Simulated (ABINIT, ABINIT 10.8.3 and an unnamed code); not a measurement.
## Do two plane-wave codes agree on CuI (Marshite)?

At matched settings, how closely do two programs agree for CuI (Marshite)?

Method: PBE and many-body steps on it, plane waves, in ABINIT 10.8.3 and the unnamed code.

This is a report of a sequence of runs, with most program output left out.

The database entry behind the starting cell differs from later determinations by our own check (about 0.15 % long (mineral sample)), so it need not match the best structure at ambient conditions.

In doubt: a PseudoDojo file used here is known to give poor structures and forces (steps 2, 3, 4, 5, 7), which bears on pressures, cells, forces and phonons; one-shot GW on d or f shells is unsure (step 6), so the values of those runs are not to be relied on.

### 1. Set-up

It takes space group F-43m (No. 216, cubic). The conventional cell has a = 6.063 Å, b = 6.063 Å, c = 6.063 Å, α = 90.00°, β = 90.00°, γ = 90.00°. Cu has 4 I at 2.63 Å nearest. I has 4 Cu at 2.63 Å nearest. Farther neighbours and most contacts between anions are not listed.

The cell and positions come from the Crystallography Open Database and are kept as given unless a step says otherwise. Spin-orbit coupling is left out unless a step names it.

### 2. Empty states on the mesh, 4×4×4 mesh, 1033 bands

This step: ABINIT 10.8.3; DFT, PBE, plane waves, norm-conserving pseudopotentials.

The sums over transitions need many empty states on a uniform mesh; this step solves for them.

run.abi

```
acell 3*1.0 Angstrom
rprim 
  0.000000000000 3.031500000000 3.031500000000
  3.031500000000 -0.000000000000 3.031500000000
  3.031500000000 3.031500000000 0.000000000000
ntypat 2
znucl 29 53
natom 2
typat 1 2
xred 
  0.250000000000 0.250000000000 0.250000000000
  0.000000000000 0.000000000000 0.000000000000
pp_dirpath "pseudos"
pseudos "Cu.upf, I.upf"
ecut 42
ngkpt 4 4 4
nshiftk 1
shiftk 0 0 0
kptopt 1
chksymbreak 0
irdden 1
istwfk *1
nband 1033
prtvol 0
optdriver 6
gwr_task "HDIAGO"
paral_kgb 0
occopt 1
indata_prefix "in"
outdata_prefix "out"
tmpdata_prefix "tmp"
```

Started as:

```console
$ OMP_NUM_THREADS=1 mpirun -n 8 abinit run.abi > log
```

This step gave:

* gap: 1.093 eV
* k of the valence top: 0, 0, 0
* k of the conduction bottom: 0, 0, 0
* least direct gap: 1.093 eV
* k points computed: 8
* lowest point of the top converged band, above the valence top: 387.5993 eV

On this mesh the gap is 1.093 eV.

The density comes from a self-consistent run that is not shown.

### 3. Screening, 4×4×4 mesh, 425 bands, screening to 283 eV

The RPA dielectric matrix is built and inverted for each q.

This step: RPA screening on PBE, plane waves, norm-conserving pseudopotentials.

Changes to run.abi since step 2:

```diff
@@ -20,10 +20,11 @@
 chksymbreak 0
-irdden 1
 istwfk *1
-nband 1033
-prtvol 0
-optdriver 6
-gwr_task "HDIAGO"
-paral_kgb 0
 occopt 1
+irdwfk 1
+optdriver 3
+nband 425
+ecuteps 10.4
+inclvkb 2
+awtr 1
+symchi 1
 indata_prefix "in"
```

This step gave:

```yaml
eps_infinity_with_local_fields_on_this_mesh_along_the_program_s_q_direction: 10.21
the_same_without_local_fields: 10.90
plasma_frequency: 25.37 eV
plane_waves_in_the_screening_matrix: 609
```

Local fields lower ε∞ by 6 %.

### 4. ABINIT, norm-conserving, Godby-Needs plasmon pole

The self-energy is evaluated for the states that the input lists, and the levels follow from it, in one-shot runs by the linearised quasiparticle equation.

This step: G0W0 on PBE, plane waves, norm-conserving pseudopotentials.

Changes to run.abi since step 3:

```diff
@@ -23,8 +23,15 @@
 irdwfk 1
-optdriver 3
+optdriver 4
 nband 425
+gwcalctyp 0
+ecutsigx 42
+symsigma 1
+nkptgw 1
+kptgw 
+  0.0000000000 0.0000000000 0.0000000000
+bdgw 
+  11 17
 ecuteps 10.4
-inclvkb 2
-awtr 1
-symchi 1
+irdscr 1
+ppmodel 1
 indata_prefix "in"
```

Numbers from this step:

| Quantity | Value |
| --- | --- |
| G0W0 gap on the points computed | 1.569 eV |
| starting gap on the mesh | 1.093 eV |
| k of the valence top | 0, 0, 0 |
| k of the conduction bottom | 0, 0, 0 |
| Z at the valence top | 0.744 |
| Z at the conduction bottom | 0.81 |
| least direct G0W0 gap on the computed points | 1.569 eV |

The gap on the mesh goes from 1.09 eV to 1.57 eV, a correction of +0.48 eV.

### 5. The unnamed code, norm-conserving, Godby-Needs plasmon pole

This step: unnamed code; G0W0 on PBE, plane waves, norm-conserving pseudopotentials.

G0W0 replaces the xc potential by the self-energy, built once from these orbitals. Only a window of levels is corrected, while the sums run over the empty bands that the input names.

input.yaml

```yaml
crystal:
  lattice:
    - [0.0, 3.0315, 3.0315]
    - [3.0315, 0.0, 3.0315]
    - [3.0315, 3.0315, 0.0]
  atoms:
    - { symbol: Cu, position: [0.25, 0.25, 0.25] }
    - { symbol: I, position: [0.0, 0.0, 0.0] }
kpoints:
  mp_grid: { grid: [4, 4, 4] }
hamiltonian:
  xc: pbe
  pseudopotentials: { kind: nc, accuracy: standard }
scf:
  occupations: { method: fixed }
gw:
  n_empty_bands: 412
  ecut_chi: 283.0
  qp_bands: [v2, c2]
  qp_kpoints: [[0.0, 0.0, 0.0]]
  screening: { model: godby_needs }
  pair_densities: pseudo
  plasmon_pole_fit_frequency: 25.3655
basis:
  ecutwfc: 1142.88
```

Started as:

```console
$ dft run input.yaml --threads 8 --pin off --max-ram 14745MiB --backend cpu --events-out ev --progress --plain --runs-dir out
```

It took 52 s on 8 threads; peak memory 5.2 GiB; 6.6 min of CPU time.

Numbers from this step:

* G0W0 gap on the points computed: 1.623 eV
* starting gap on the mesh: 1.089 eV
* Z at the valence top: 0.7483
* Z at the conduction bottom: 0.8073
* k of the valence top: 0, 0, 0
* k of the conduction bottom: 0, 0, 0
* gap by the linearised equation: 1.625 eV

Against G0W0 in ABINIT (4×4×4 mesh, 425 bands, screening to 283 eV, Godby-Needs plasmon pole), the gap moves by +0.054 eV.

### 6. The unnamed code, PAW, contour deformation

This step: G0W0 on PBE, plane waves, PAW.

input.yaml, the sections that differ from step 5:

```yaml
hamiltonian:
  xc: pbe
gw:
  n_empty_bands: 412
  ecut_chi: 283.0
  qp_bands: [v2, c2]
  qp_kpoints: [[0.0, 0.0, 0.0]]
  screening: { model: contour_deformation }
# crystal, kpoints, scf: as in step 5
# basis: removed
```

Elapsed: 1.8 min, on 8 threads; peak memory 1.9 GiB.

This step gave:

```
G0W0 gap on the points computed : 1.880 eV
starting gap on the mesh        : 1.118 eV
Z at the valence top            : 0.6998
Z at the conduction bottom      : 0.7726
k of the valence top            : 0, 0, 0
k of the conduction bottom      : 0, 0, 0
gap by the linearised equation  : 1.905 eV
```

Against G0W0 in ABINIT (4×4×4 mesh, 425 bands, screening to 283 eV, Godby-Needs plasmon pole), the gap moves by +0.311 eV.

### 7. The unnamed code, norm-conserving, contour deformation

This step: G0W0 on PBE, plane waves, norm-conserving pseudopotentials.

Changes to input.yaml since step 6:

```diff
@@ -12,2 +12,3 @@
   xc: pbe
+  pseudopotentials: { kind: nc, accuracy: standard }
 scf:
@@ -20 +21,4 @@
   screening: { model: contour_deformation }
+  pair_densities: pseudo
+basis:
+  ecutwfc: 1142.88
```

Wall time 1.7 min (8 threads); peak memory 5.2 GiB.

This step gave:

```
G0W0 gap on the points computed : 1.672 eV
starting gap on the mesh        : 1.089 eV
k of the valence top            : 0, 0, 0
k of the conduction bottom      : 0, 0, 0
gap by the linearised equation  : 1.692 eV
```

Against G0W0 in the unnamed code (4×4×4 mesh, 430 bands, screening to 283 eV, contour deformation), the gap moves by −0.208 eV.

### 8. Side by side

Times are wall times on the hardware named with each run, good to a factor of about two.

```csv
run,mesh,bands,screening cutoff (eV),DFT gap (eV),gap on the mesh (eV),direct (eV),ε∞ used,time
"ABINIT, norm-conserving, Godby-Needs plasmon pole",4×4×4,425,283,1.093,1.569,1.569,10.21,-
"unnamed code, norm-conserving, Godby-Needs plasmon pole",4×4×4,425,283,1.089,1.623,-,9.62,52 s
"unnamed code, PAW, contour deformation",4×4×4,430,283,1.118,1.880,-,9.38,1.8 min
"unnamed code, norm-conserving, contour deformation",4×4×4,425,283,1.089,1.672,-,9.62,1.7 min
```

### 9. Summary of results

| Item | Value |
| --- | --- |
| ABINIT, norm-conserving, Godby-Needs plasmon pole | 1.569 eV |
| unnamed code, norm-conserving, Godby-Needs plasmon pole | 1.623 eV |
| unnamed code, PAW, contour deformation | 1.880 eV |
| unnamed code, norm-conserving, contour deformation | 1.672 eV |
| known limits | not at the basis limit; d shell near the gap, gap tends to lie low; no spin-orbit coupling |

**Reading.** The unnamed code, norm-conserving, Godby-Needs plasmon pole lies +0.054 eV from ABINIT, norm-conserving, Godby-Needs plasmon pole; the starts differ by −0.004 eV and the shifts by +0.058 eV. The unnamed code, PAW, contour deformation lies +0.311 eV from ABINIT, norm-conserving, Godby-Needs plasmon pole; the starts differ by +0.025 eV and the shifts by +0.285 eV. The unnamed code solves the quasiparticle equation for its root while ABINIT linearises it; linearised, the unnamed code gives 1.905 eV, +0.336 eV from ABINIT. The unnamed code, norm-conserving, contour deformation lies +0.103 eV from ABINIT, norm-conserving, Godby-Needs plasmon pole; the starts differ by −0.004 eV and the shifts by +0.107 eV. The unnamed code solves the quasiparticle equation for its root while ABINIT linearises it; linearised, the unnamed code gives 1.692 eV, +0.123 eV from ABINIT. Rows with PAW differ in potentials and in the treatment of core-valence exchange; only pairs with norm-conserving files and the same frequency model test the programs themselves. The unnamed code builds its density on the GW mesh itself and its time holds the whole chain; ABINIT read a density from a denser mesh. Bands and cutoff are finite, so the gap is not at the basis limit. The miss can reach some tenths of an eV and take either sign; the mesh is an error of its own. In the G0W0 runs levels were corrected at 1 k point alone, so a gap called «on the mesh» is the least over those, and an edge elsewhere would be missed. A d shell, filled or nearly so, lies near the gap. One-shot GW converges very slowly in bands there, not always from below, and on a semilocal start the gap tends to come out low; starts rich in exact exchange can overshoot instead. The many-body steps are scalar-relativistic: spin-orbit coupling is not in them.

[Paths, hosts, dates, memory and timing lines, banners, echoed tables and standing remarks are left out of the program output.]

[Logs are printed without paths, hosts, clocks, repeated set-up lines and the standing remarks that a program may print on its own settings, such as how far it seeks lower states.]

[Runs of the session that timed out or met a known fault of the program may be left out.]

[Hosts, paths, dates, database ids (printed as entryN), source tags and the programs' standing remarks are cut or masked in the printed files.]

[G0W0 gaps are taken among the corrected bands and points alone; a level outside them can change the order at an edge.]

[Where the unnamed code stands beside ABINIT at settings called matched, ABINIT's density can come from a denser mesh and the files from another edition; pairs whose starting gaps differed by over 0.03 eV were left out, so agreement reads better than it is.]
